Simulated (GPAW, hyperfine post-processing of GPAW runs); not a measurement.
# Reading the 31P spectrum of FePO4

Calculated values: DFT, revPBE+U, plane-wave PAW, GPAW setups, collinear spin, scalar-relativistic (GPAW), contact and point-dipole shifts scaled to 320 K with Θ = 0 K (a pure Curie law); spin-only moments, above the ordering temperature.

```cif
data_structure
_symmetry_space_group_name_H-M 'P 1'
_symmetry_Int_Tables_number 1
_cell_length_a 5.2566
_cell_length_b 5.3126
_cell_length_c 6.3265
_cell_angle_alpha 73.950
_cell_angle_beta 86.207
_cell_angle_gamma 66.554
_cell_volume 155.57
loop_
_atom_site_label
_atom_site_type_symbol
_atom_site_fract_x
_atom_site_fract_y
_atom_site_fract_z
_atom_site_occupancy
Fe1 Fe 0.20268 0.24934 0.70620 1
Fe2 Fe 0.79732 0.75066 0.29380 1
P3 P 0.83162 0.87385 0.77057 1
P4 P 0.16838 0.12615 0.22943 1
O5 O 0.59081 0.14930 0.64042 1
O6 O 0.09185 0.35113 0.37023 1
O7 O 0.09492 0.93127 0.78898 1
O8 O 0.74103 0.73923 0.99519 1
O9 O 0.25897 0.26077 0.00481 1
O10 O 0.90508 0.06873 0.21102 1
O11 O 0.90815 0.64887 0.62977 1
O12 O 0.40919 0.85070 0.35958 1
```

31P MAS at 11.7 T (201.8 MHz), 30 kHz, 320 K; contact and dipolar shift alone, no orbital or quadrupolar part; lines under 1.5 % of the strongest are left out. Lines of the NMR spectrum (strongest = 100):

```
position (ppm)  intensity
       17617.0        1.7
       17765.7        6.9
       17914.3         24
       18062.9         57
       18211.5         86
       18360.2        100
       18508.8         95
       18657.4         67
       18806.1         59
       18954.7         63
       19103.3         31
       19252.0         12
       19400.6        3.4
```

Q: Find the isotropic shifts among the lines and assign them to the P sites.

Sidebands are spaced by 149 ppm (the spinning rate over the resonance of 201.8 MHz). An isotropic line need not be the tallest: it is the area-weighted centre of its own family of sidebands, and the one that stays put when the rate is changed. Isotropic shifts: 18509 ppm for atom 3 and the 1 atom equivalent to it (5 Fe through links of 124 to 132° (4) and 138° (1)), reduced anisotropy 723 ppm.

The run (GPAW, SCF, revPBE+U, spin-polarised, FePO4, 12 atoms, k-mesh 4×4×3, cutoff 500 eV) took 2.8 min on 4 MPI ranks of Arm Neoverse V1, shared host.

[Logs are printed without paths, hosts, clocks, repeated set-up lines and the standing remarks that a program may print on its own settings, such as how far it seeks lower states.]

[Hosts, paths, dates, database ids (printed as entryN), source tags and the programs' standing remarks are cut or masked in the printed files.]
